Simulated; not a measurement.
**The substitutional impurity La_Ga in GaN (F-43m) at charge −1**

Aim: the structure, spin and electronic states of La_Ga in GaN (F-43m) with charge −1. The model is a cell of 54 host atoms with 1 Ga taken out and 1 La put in.

Method: plane-wave PAW DFT, r2SCAN; relaxation and single points of a defect supercell at fixed charge in a uniform background.

## (1) Set-up

The cell holds 54 atoms: 26 Ga, 27 N and 1 La. Its edges and angles: a = 9.542 Å, b = 9.542 Å, c = 9.542 Å, α = 60.0°, β = 60.0°, γ = 60.0°. It derives from GaN (space group F-43m). Nearest the centre at fractional (0.333, 0.667, 0.667): La35 at 0.00 Å, N30 at 1.95 Å, N18 at 1.95 Å, N34 at 1.95 Å, N36 at 1.95 Å, Ga33 at 3.18 Å, Ga17 at 3.18 Å, Ga29 at 3.18 Å. The cell carries charge −1.

As a file:

```xyz
54
Lattice="0.0000 6.7473 6.7473 6.7473 0.0000 6.7473 6.7473 6.7473 0.0000" Properties=species:S:1:pos:R:3 pbc="T T T"
Ga    0.0000    0.0000    0.0000
N     1.1245    1.1245    1.1245
Ga    2.2491    2.2491    0.0000
N     3.3736    3.3736    1.1245
Ga    4.4982    4.4982    0.0000
N     5.6227    5.6227    1.1245
Ga    2.2491    0.0000    2.2491
N     3.3736    1.1245    3.3736
Ga    4.4982    2.2491    2.2491
N     5.6227    3.3736    3.3736
Ga    6.7473    4.4982    2.2491
N     7.8718    5.6227    3.3736
Ga    4.4982    0.0000    4.4982
N     5.6227    1.1245    5.6227
Ga    6.7473    2.2491    4.4982
N     7.8718    3.3736    5.6227
Ga    8.9964    4.4982    4.4982
N    10.1209    5.6227    5.6227
Ga    0.0000    2.2491    2.2491
N     1.1245    3.3736    3.3736
Ga    2.2491    4.4982    2.2491
N     3.3736    5.6227    3.3736
Ga    4.4982    6.7473    2.2491
N     5.6227    7.8718    3.3736
Ga    2.2491    2.2491    4.4982
N     3.3736    3.3736    5.6227
Ga    4.4982    4.4982    4.4982
N     5.6227    5.6227    5.6227
Ga    6.7473    6.7473    4.4982
N     7.8718    7.8718    5.6227
Ga    4.4982    2.2491    6.7473
N     5.6227    3.3736    7.8718
Ga    6.7473    4.4982    6.7473
N     7.8718    5.6227    7.8718
La    8.9964    6.7473    6.7473
N    10.1209    7.8718    7.8718
Ga    0.0000    4.4982    4.4982
N     1.1245    5.6227    5.6227
Ga    2.2491    6.7473    4.4982
N     3.3736    7.8718    5.6227
Ga    4.4982    8.9964    4.4982
N     5.6227   10.1209    5.6227
Ga    2.2491    4.4982    6.7473
N     3.3736    5.6227    7.8718
Ga    4.4982    6.7473    6.7473
N     5.6227    7.8718    7.8718
Ga    6.7473    8.9964    6.7473
N     7.8718   10.1209    7.8718
Ga    4.4982    4.4982    8.9964
N     5.6227    5.6227   10.1209
Ga    6.7473    6.7473    8.9964
N     7.8718    7.8718   10.1209
Ga    8.9964    8.9964    8.9964
N    10.1209   10.1209   10.1209
```

The host's dielectric constants go in as inputs: 6.00 for the electrons alone, 10.56 with the ions, computed on the host (DFPT, PBEsol, on the r2SCAN cell), and a cell off the functional's own equilibrium shifts the ionic part.

The cell's shortest repeat is 9.5 Å.

The run is spin-polarised, with the moment locked to 1 μB.

## (2) Relaxation, r2SCAN

Each atom starts 0.05 Å or so off its site in a random direction: a symmetric start keeps its symmetry, and would miss off-centre moves and Jahn–Teller distortions. Forces are taken on a 2×2×2 shifted mesh. The cell holds 1 electron more than the neutral one, with a uniform background that keeps it neutral on the whole. The electron count is odd, so at least one spin is unpaired; this run locks the moment at 1 μB.

qm1_M1.relax/input.yaml reads:

```yaml
crystal:
  lattice:
    - [0.0, 6.74729083, 6.74729083]
    - [6.74729083, 0.0, 6.74729083]
    - [6.74729083, 6.74729083, 0.0]
  atoms:
    - { symbol: Ga, position: [0.0, 0.0, 0.0] }
    - { symbol: "N", position: [0.08333333, 0.08333333, 0.08333333] }
    - { symbol: Ga, position: [0.0, 0.0, 0.33333333] }
    - { symbol: "N", position: [0.08333333, 0.08333333, 0.41666667] }
    - { symbol: Ga, position: [0.0, 0.0, 0.66666667] }
    - { symbol: "N", position: [0.08333333, 0.08333333, 0.75] }
    - { symbol: Ga, position: [0.0, 0.33333333, 0.0] }
    - { symbol: "N", position: [0.08333333, 0.41666667, 0.08333333] }
    - { symbol: Ga, position: [0.0, 0.33333333, 0.33333333] }
    - { symbol: "N", position: [0.08333333, 0.41666667, 0.41666667] }
    - { symbol: Ga, position: [0.0, 0.33333333, 0.66666667] }
    - { symbol: "N", position: [0.08333333, 0.41666667, 0.75] }
    - { symbol: Ga, position: [0.0, 0.66666667, 0.0] }
    - { symbol: "N", position: [0.08333333, 0.75, 0.08333333] }
    - { symbol: Ga, position: [0.0, 0.66666667, 0.33333333] }
    - { symbol: "N", position: [0.08333333, 0.75, 0.41666667] }
    - { symbol: Ga, position: [0.0, 0.66666667, 0.66666667] }
    - { symbol: "N", position: [0.08333333, 0.75, 0.75] }
    - { symbol: Ga, position: [0.33333333, 0.0, 0.0] }
    - { symbol: "N", position: [0.41666667, 0.08333333, 0.08333333] }
    - { symbol: Ga, position: [0.33333333, 0.0, 0.33333333] }
    - { symbol: "N", position: [0.41666667, 0.08333333, 0.41666667] }
    - { symbol: Ga, position: [0.33333333, 0.0, 0.66666667] }
    - { symbol: "N", position: [0.41666667, 0.08333333, 0.75] }
    - { symbol: Ga, position: [0.33333333, 0.33333333, 0.0] }
    - { symbol: "N", position: [0.41666667, 0.41666667, 0.08333333] }
    - { symbol: Ga, position: [0.33333333, 0.33333333, 0.33333333] }
    - { symbol: "N", position: [0.41666667, 0.41666667, 0.41666667] }
    - { symbol: Ga, position: [0.33333333, 0.33333333, 0.66666667] }
    - { symbol: "N", position: [0.41666667, 0.41666667, 0.75] }
    - { symbol: Ga, position: [0.33333333, 0.66666667, 0.0] }
    - { symbol: "N", position: [0.41666667, 0.75, 0.08333333] }
    - { symbol: Ga, position: [0.33333333, 0.66666667, 0.33333333] }
    - { symbol: "N", position: [0.41666667, 0.75, 0.41666667] }
    - { symbol: La, position: [0.33333333, 0.66666667, 0.66666667] }
    - { symbol: "N", position: [0.41666667, 0.75, 0.75] }
    - { symbol: Ga, position: [0.66666667, 0.0, 0.0] }
    - { symbol: "N", position: [0.75, 0.08333333, 0.08333333] }
    - { symbol: Ga, position: [0.66666667, 0.0, 0.33333333] }
    - { symbol: "N", position: [0.75, 0.08333333, 0.41666667] }
    - { symbol: Ga, position: [0.66666667, 0.0, 0.66666667] }
    - { symbol: "N", position: [0.75, 0.08333333, 0.75] }
    - { symbol: Ga, position: [0.66666667, 0.33333333, 0.0] }
    - { symbol: "N", position: [0.75, 0.41666667, 0.08333333] }
    - { symbol: Ga, position: [0.66666667, 0.33333333, 0.33333333] }
    - { symbol: "N", position: [0.75, 0.41666667, 0.41666667] }
    - { symbol: Ga, position: [0.66666667, 0.33333333, 0.66666667] }
    - { symbol: "N", position: [0.75, 0.41666667, 0.75] }
    - { symbol: Ga, position: [0.66666667, 0.66666667, 0.0] }
    - { symbol: "N", position: [0.75, 0.75, 0.08333333] }
    - { symbol: Ga, position: [0.66666667, 0.66666667, 0.33333333] }
    - { symbol: "N", position: [0.75, 0.75, 0.41666667] }
    - { symbol: Ga, position: [0.66666667, 0.66666667, 0.66666667] }
    - { symbol: "N", position: [0.75, 0.75, 0.75] }
  host:
    repeats: [3, 3, 3]
    atoms:
      - { symbol: Ga, position: [0.0, 0.0, 0.0] }
      - { symbol: "N", position: [0.25, 0.25, 0.25] }
total_charge: -1
basis:
  ecutwfc: 500
  xc_grid: 2
hamiltonian:
  xc: r2scan
  pseudopotentials: { kind: paw, paw: { folder: soft_1 } }
kpoints:
  mp_grid: { grid: [2, 2, 2], shift: [0.5, 0.5, 0.5] }
magnetization:
  spin_polarized: true
  initial_magnetization: 1
  spin_locking: { lock_magnetization: hard }
scf:
  occupations: { method: fixed }
  max_iter: 100
output:
  forces: true
  charged_corrections:
    epsilon: 6.0
    static_epsilon: 10.56
    defect_position: [0.333333, 0.666667, 0.666667]
relax:
  f_tol: 0.02
  max_steps: 80
  random_displacement: { amplitude: 0.05, seed: 2884 }
checkpoint:
  write: "../qm1_M1.relax.run"
  compress: false
  write_wavefunctions: true
  write_every: 100000
```

Run with:

```
dft run input.yaml --threads 4 --pin off --max-ram 7536MiB --backend cpu --events-out ev --progress --plain --runs-dir out
```

Numbers of over 12 decimals in the logs are rounded to 6 here.

The program printed:

```text
[... repeated set-up lines and file paths are left out, and long positions are rounded to six places ...]
Warning: This run holds its total moment fixed (magnetization.spin_locking.lock_magnetization: hard) and mixes its density by anderson or broyden (scf.mixing.algorithm, typed or taken by auto). [...]
Engine: dft, x86_64-unknown-linux-gnu
Pseudopotentials: kind: paw
Pseudopotential: Ga, paw, valence charge 13, recommended cutoff 500 eV (meta_gga), soft_1/Ga.paw
Pseudopotential: N, paw, valence charge 5, recommended cutoff 500 eV (meta_gga), soft_1/N.paw
Pseudopotential: La, paw, valence charge 11, recommended cutoff 500 eV (meta_gga), soft_1/La.paw
Functional definition: r2SCAN
  parameter k0 = 0.174
  parameter k1 = 0.065
  parameter a1 = 4.9479
  exchange = r2scan_x(k0 = k0, k1 = k1, a1 = a1)
  correlation = r2scan_c
Crystal: 54 atoms, lattice volume = 614.353 Å³
Basis set: ecut = 500 eV, 15593 PW (Γ), exchange–correlation on 144×144×144 points (8 copies of the dense FFT grid, shifted against one another)
Bands: 297, of which v1, the nominal top of the filled ones, is band 243 counted from 1 (242 counted from 0)
Symmetry: 1 space group operations
k-points: 4 of 8 (time reversal used)
Non-local potential: Ga, projectors of the file, l = 0: 2, l = 1: 2, l = 2: 3, l = 3: 1
Non-local potential: N, projectors of the file, l = 0: 2, l = 1: 2, l = 2: 1
Non-local potential: La, projectors of the file, l = 0: 3, l = 1: 2, l = 2: 2, l = 3: 3
PAW form: soft (Blöchl's): semilocal exchange-correlation on the pseudo side does not see the compensation charge
PAW frozen core: Ga, regenerated for the run's functional (the file was generated under x = pbe(κ = 0.804, μ = 0.219515), c = pbe(β = 0.066725))
PAW frozen core: N, regenerated for the run's functional (the file was generated under x = pbe(κ = 0.804, μ = 0.219515), c = pbe(β = 0.066725))
PAW frozen core: La, regenerated for the run's functional (the file was generated under x = pbe(κ = 0.804, μ = 0.219515), c = pbe(β = 0.066725))
PAW one-centre angular grid: Ga, 590 points (default); XC on 160 Gauss nodes
PAW one-centre angular grid: N, 302 points (default); XC on 160 Gauss nodes
PAW one-centre angular grid: La, 974 points (default); XC on 160 Gauss nodes
Initial density: superposition of atomic densities (chi_scale 0.1, normalization cell, long waves kept (reshape's long-wave potential 0.10 eV rms))
Starting moments: Σ|m| = 1 μB on 54 of 54 sites
Initial wavefunctions: pseudopotential atomic-orbital guess
Functional: x = r2scan, c = r2scan; τ floored in thin density (d = 2e-4 eV/Å³)
SCF iter   1: F=—  HF=-115235.701524 eV  |F-HF|=—  |Δ(HF+E_count)|=         —  Δρ=5.89e-2 (↑5.89e-2 ↓5.75e-2)  dr2=1.07e2  dr2_τ=2.25e0  dr2_m=3.62e-1  M=1.000 μB ∫|m|=1.047 μB  β_m=1.20  ethr=3.10e-3  ⟨swp⟩=4.0  Hψ=6362  notcnv=0  defer=382
preconditioner: auto → Resta (q_TF=auto, 2.623 Å⁻¹)  ε∞=4.9  [insulator: Δε(μ)=0.041 eV  Ē_g=16.603 eV  n_scr=168 (ndim 8)  ℏωp=32.9 eV  f_vac=0.000  ε∞_Penn≈4.9]
spin=Collinear: Resta preconditioning applied to the charge; magnetization (m = ρ↑ − ρ↓) channel mixes plain (no charge-response kernel on spin).
SCF iter   2: F=—  HF=-115219.194607 eV  |F-HF|=—  |Δ(HF+E_count)|=    1.65e1  Δρ=3.78e-2 (↑3.78e-2 ↓3.73e-2)  dr2=3.52e1  dr2_τ=1.23e-1  dr2_m=3.15e-1  M=1.000 μB ∫|m|=1.062 μB  β_m=1.20  ethr=3.10e-3  ⟨swp⟩=3.1  Hψ=4609  notcnv=0  defer=409  κ⁻¹=1.0e0(r=1)
SCF iter   3: F=—  HF=-115215.231241 eV  |F-HF|=—  |Δ(HF+E_count)|=    3.96e0  Δρ=2.01e-2 (↑1.86e-2 ↓2.01e-2)  dr2=5.74e0  dr2_τ=5.65e-2  dr2_m=2.51e-1  M=1.000 μB ∫|m|=1.152 μB  β_m=1.20  ethr=3.10e-3  ⟨swp⟩=3.0  Hψ=5360  notcnv=0  defer=411  κ⁻¹=1.5e-1(r=2)
SCF iter   4: F=—  HF=-115215.693022 eV  |F-HF|=—  |Δ(HF+E_count)|=   4.62e-1  Δρ=1.15e-2 (↑1.15e-2 ↓1.14e-2)  dr2=1.80e0  dr2_τ=1.89e-2  dr2_m=2.97e-3  M=1.000 μB ∫|m|=1.102 μB  β_m=1.20  ethr=1.18e-3  ⟨swp⟩=2.2  Hψ=4510  notcnv=0  defer=401  κ⁻¹=1.7e-2(r=3)
SCF iter   5: F=—  HF=-115215.689790 eV  |F-HF|=—  |Δ(HF+E_count)|=   3.23e-3  Δρ=4.87e-3 (↑4.87e-3 ↓4.84e-3)  dr2=3.93e-1  dr2_τ=4.49e-3  dr2_m=1.51e-3  M=1.000 μB ∫|m|=1.082 μB  β_m=1.20  ethr=3.71e-4  ⟨swp⟩=2.1  Hψ=3314  notcnv=0  defer=419  κ⁻¹=5.8e-3(r=4)
SCF iter   6: F=—  HF=-115215.691047 eV  |F-HF|=—  |Δ(HF+E_count)|=   1.26e-3  Δρ=1.74e-3 (↑1.74e-3 ↓1.73e-3)  dr2=5.90e-2  dr2_τ=3.62e-4  dr2_m=7.04e-4  M=1.000 μB ∫|m|=1.089 μB  β_m=1.20  ethr=8.11e-5  ⟨swp⟩=2.2  Hψ=3321  notcnv=0  defer=420  κ⁻¹=4.5e-4(r=5)
SCF iter   7: F=—  HF=-115215.709128 eV  |F-HF|=—  |Δ(HF+E_count)|=   1.81e-2  Δρ=1.12e-3 (↑1.12e-3 ↓1.09e-3)  dr2=1.62e-2  dr2_τ=1.14e-4  dr2_m=9.28e-5  M=1.000 μB ∫|m|=1.089 μB  β_m=1.20  ethr=1.22e-5  ⟨swp⟩=2.4  Hψ=3947  notcnv=0  defer=420  κ⁻¹=1.6e-4(r=6)
SCF iter   8: F=—  HF=-115215.718769 eV  |F-HF|=—  |Δ(HF+E_count)|=   9.64e-3  Δρ=5.65e-4 (↑5.65e-4 ↓5.51e-4)  dr2=3.70e-3  dr2_τ=2.16e-5  dr2_m=4.57e-5  M=1.000 μB ∫|m|=1.088 μB  β_m=1.20  ethr=3.34e-6  ⟨swp⟩=2.2  Hψ=3950  notcnv=0  defer=420  κ⁻¹=2.2e-5(r=7)
SCF iter   9: F=—  HF=-115215.719901 eV  |F-HF|=—  |Δ(HF+E_count)|=   1.13e-3  Δρ=2.01e-4 (↑2.01e-4 ↓1.82e-4)  dr2=5.37e-4  dr2_τ=2.60e-6  dr2_m=1.36e-5  M=1.000 μB ∫|m|=1.087 μB  β_m=1.20  ethr=7.64e-7  ⟨swp⟩=2.0  Hψ=4332  notcnv=0  defer=420  κ⁻¹=5.9e-6(r=8)
[...]
relax step   4: F+E_penalty+E_count = -115222.09460062 eV  Δ(F+E_penalty+E_count) = -2.080e-2 eV  max|allowed force component| = 3.295e-2 eV/Å  Δτ_max = 0.0237 Å  (8 SCF iters, dr2 threshold 4.25e-6 eV, accepted)
[...]
relax step   5: F+E_penalty+E_count = -115222.09483407 eV  Δ(F+E_penalty+E_count) = -2.335e-4 eV  max|allowed force component| = 8.202e-3 eV/Å  Δτ_max = 0.0048 Å  (8 SCF iters, accepted)
NSCF: frozen V_eff on 4 k-points
the band table was solved once a step of the walk had ended and its energy, with any forces and stress, was formed, with the checks that follow a solve (9428 applications of the Hamiltonian). They found nothing against the state; [...]
iter 1 solved again at ethr=1.37e-12 eV; its pass at ethr=3.10e-3 eV (dr2=6.65e-9 eV) is discarded
SCF iter   1: F=—  HF=-115222.094834 eV  |F-HF|=—  |Δ(HF+E_count)|=         —  Δρ=6.84e-7 (↑6.77e-7 ↓6.84e-7)  dr2=6.64e-9  dr2_τ=5.85e-11  dr2_m=4.37e-11  M=1.000 μB ∫|m|=1.074 μB  β_m=1.20  ethr=1.37e-12  ⟨swp⟩=2.0  Hψ=8497  notcnv=0
SCF iter   2: F=-115222.094834 eV  HF=-115222.094834 eV  |F-HF|=3.77e-9  |Δ(HF+E_count)|=   3.38e-9  Δρ=5.11e-7 (↑5.10e-7 ↓5.11e-7)  dr2=3.85e-9  dr2_τ=3.41e-11  dr2_m=2.05e-12  M=1.000 μB ∫|m|=1.074 μB  ethr=1.37e-12  ⟨swp⟩=2.0  Hψ=4348  notcnv=0
SCF 6 converged in 2 iterations: F = -115222.094834 eV  dr2 = 3.85e-9
NSCF: frozen V_eff on 4 k-points
the band table was solved once a step of the walk had ended and its energy, with any forces and stress, was formed, with the checks that follow a solve (6933 applications of the Hamiltonian). They found nothing against the state; [...]
SCF converged after 2 iterations
Stability not checked: this state was not tested for a lower state beside it, because the mixer in use, unlike msr1, does not test its closes by its own steps (another_mixer; see scf.mixing.algorithm and scf.lower_state_search)
Magnetization: 1.0000 μB (243.0000 up, 242.0000 down)
Absolute magnetization: 1.0410 μB (∫|ρ↑−ρ↓|, with the PAW one-centre terms)
Spin contamination: 0.0004 ħ² per cell (⟨S²⟩ above its minimum at these occupations)
Per-site moments (μB) at R_I (Å): [(0.00260869, 0.803847), (0.020257, 0.803772), (0.00302833, 0.803777), [... 51 left out ...]
Free energy (F): -115222.094834 eV
Harris-Foulkes:  -115222.094834 eV  (|F-HF|=3.77e-9)
Internal energy: -115222.094834 eV  (E = F + TS)
E sigma→0 (E₀):  -115222.094834 eV
Fermi energy:    13.111367 (↑ 13.544065, ↓ 10.087786) eV
--- Per-component energies (eV) ---
  E_band       = -221.076997
  E_kinetic    = 6621.640336
  E_local      = -37331.164616  (includes V_loc(G=0)·N_el)
  E_nonlocal   = -1256.105709
  E_hartree    = 23644.447993
  E_xc         = -3230.687990
  E_vxc        = -3916.856528  (∫ρ·V_xc dr)
  E_paw        = -61242.664691  (= ΣΔE_a)
  E_vpaw       = -11840.971363  (= ΣTr[D̂ρ^β])
  E_aug_tail   = 0.000457  (compensation charges beyond the density's cutoff)
  E_vtau       = 213.484116  (kinetic-family band-sum trace: ∫τ·v_τ [+ j·A + Jᵃ·Aᵃ] dr)
  E_ewald      = -42409.850888
  E_core_change = -17.709725  (= ΣΔE_core)
  E_smearing   = -0.000000  (= −TS)
  E_closure    = 0.000000  (closes the sum)
  E_deformation_potential = -18.721148  (in the stress; not in F)
  Σ components = -115222.094834   (vs F -115222.094834, Δ=0.00e0)
--- Forces (eV/Å), atoms counted from 1 ---
  atom   1  Ga    -0.00179500     0.00035741     0.00014600
  atom   2  N      0.00129423     0.00030726    -0.00041539
  [... 14 atoms left out ...]
  atom  17  Ga     0.00102380    -0.00246303    -0.00545418
  atom  18  N      0.00403670     0.00526021     0.00437873
  [... 6 atoms left out ...]
  atom  25  Ga    -0.00139435     0.00037695    -0.00074417
  [... 3 atoms left out ...]
  atom  29  Ga    -0.00236007    -0.00119402    -0.00331595
  atom  30  N      0.00405773     0.00570619     0.00034853
  [... 2 atoms left out ...]
  atom  33  Ga    -0.00164121    -0.00268104    -0.00409087
  atom  34  N     -0.00193372    -0.00173223     0.00640303
  atom  35  La     0.00832634     0.00397157     0.00182015
  atom  36  N      0.00176938     0.00048555    -0.00337132
  [... 10 atoms left out ...]
  atom  47  Ga     0.00024105     0.00028359     0.00142346
  [... 7 atoms left out ...]
  max |Σ_I F_I| component: 4.96e-3 eV/Å
--- Charged-cell corrections in eV (Makov–Payne, q = -1.000 e, ε = 10.560) ---
  F (periodic)     = -115222.094834  (uncorrected; the corrections below are reported, never added to it)
  E_corr1          = +0.231646  (monopole, q²α_M/2εL)
  F Makov-Payne    = -115221.863188  (F + E_corr1; no measured alignment; for a localised charge, not one spread in a band: unchecked)
  no potential alignment in this run, which stands beside a crystal: run the host's input off dft write-host-input, and read the two finished runs by dft place-levels (neither reads a slab, a wire or a sheet, whose cell leaves a vacuum)
--- Band table (eV; the first three rows and the last of 8) ---
  k-point 0 ↑: bands = ["-20.6134", "-6.9446", "-6.7115", "-6.7104", [... 289 left out ...] "18.7270", "18.7274", "18.8186", "18.8884"]
  k-point 1 ↑: bands = ["-20.6134", "-6.9019", "-6.7692", "-6.7347", [... 289 left out ...] "18.4777", "18.6097", "18.6865", "18.6917"]
  [... further k-points left out ...]
--- Relaxed structure (5 steps of the walk, 5 accepted, 0 SCFs on fresh bases) ---
  F+E_penalty+E_count = -115222.09483407 eV   max|allowed force component| = 8.202e-3 eV/Å
  atoms:
    - { symbol: Ga, position: [0.000623, -0.000160, -0.000313] }
    - { symbol: N, position: [0.084724, 0.082851, 0.082695] }
    [... 14 atoms left out ...]
    - { symbol: Ga, position: [-0.005105, 0.667121, 0.666933] }
    - { symbol: N, position: [0.043795, 0.763210, 0.763083] }
    [... 6 atoms left out ...]
    - { symbol: Ga, position: [0.334815, 0.326967, 0.004167] }
    [... 3 atoms left out ...]
    - { symbol: Ga, position: [0.334772, 0.327216, 0.666965] }
    - { symbol: N, position: [0.430853, 0.376158, 0.763093] }
    [... 2 atoms left out ...]
    - { symbol: Ga, position: [0.334801, 0.667135, 0.327086] }
    - { symbol: N, position: [0.430826, 0.763191, 0.376189] }
    - { symbol: La, position: [0.333816, 0.666128, 0.666128] }
    - { symbol: N, position: [0.430614, 0.762990, 0.762841] }
    [... 10 atoms left out ...]
    - { symbol: Ga, position: [0.671902, 0.326953, 0.667071] }
    [... 7 atoms left out ...]
```

Elapsed: 6.5 min, on 4 threads of AMD EPYC 9R14 (Zen 4), shared host; peak memory 6.2 GiB.

Step by step:

```tsv
step	energy less that of the first step (eV)	largest force component (eV/Å)
1	0.0000	7.4676
2	-5.1334	2.6777
3	-6.3538	0.2608
4	-6.3746	0.0330
5	-6.3748	0.0082
```

The atoms that moved most (Å, from the sites as typed, ahead of the random displacement, the mean shift of all atoms taken out):

```tsv
atom	dx	dy	dz	length
N18	0.182	-0.181	-0.181	0.314
N30	-0.181	0.182	-0.181	0.314
N34	-0.180	-0.180	0.182	0.312
N36	0.179	0.179	0.179	0.310
Ga31	0.036	0.036	0.011	0.052
Ga25	-0.010	0.036	-0.036	0.052
Ga47	-0.036	0.036	-0.011	0.052
Ga53	0.011	0.036	0.036	0.052
```

The largest force component ends at 0.0082 eV/Å, within the tolerance of 0.02 eV/Å. The energy fell by 6.37 eV, counted from the randomly displaced start.

Neighbours of La35 at the end:

```tsv
atom	distance (Å)
N34	2.259
N30	2.259
N18	2.260
N36	2.262
Ga29	3.225
Ga17	3.225
Ga33	3.226
Ga25	3.231
Ga13	3.231
Ga47	3.231
Ga5	3.232
Ga51	3.232
Ga21	3.232
Ga31	3.235
Ga53	3.236
Ga23	3.236
```

(Continued in part 2 of 2.)

[Logs are printed without paths, hosts, clocks, repeated set-up lines and the standing remarks that a program may print on its own settings, such as how far it seeks lower states.]

[Hosts, paths, dates, database ids (printed as entryN), source tags and the programs' standing remarks are cut or masked in the printed files.]

[A defect's name tells the site on which it was built; relaxed atoms can leave that site.]

[For some hosts the program warned that the k-mesh of the response run may be too coarse for force constants and the static dielectric constant; such warnings are not shown here.]
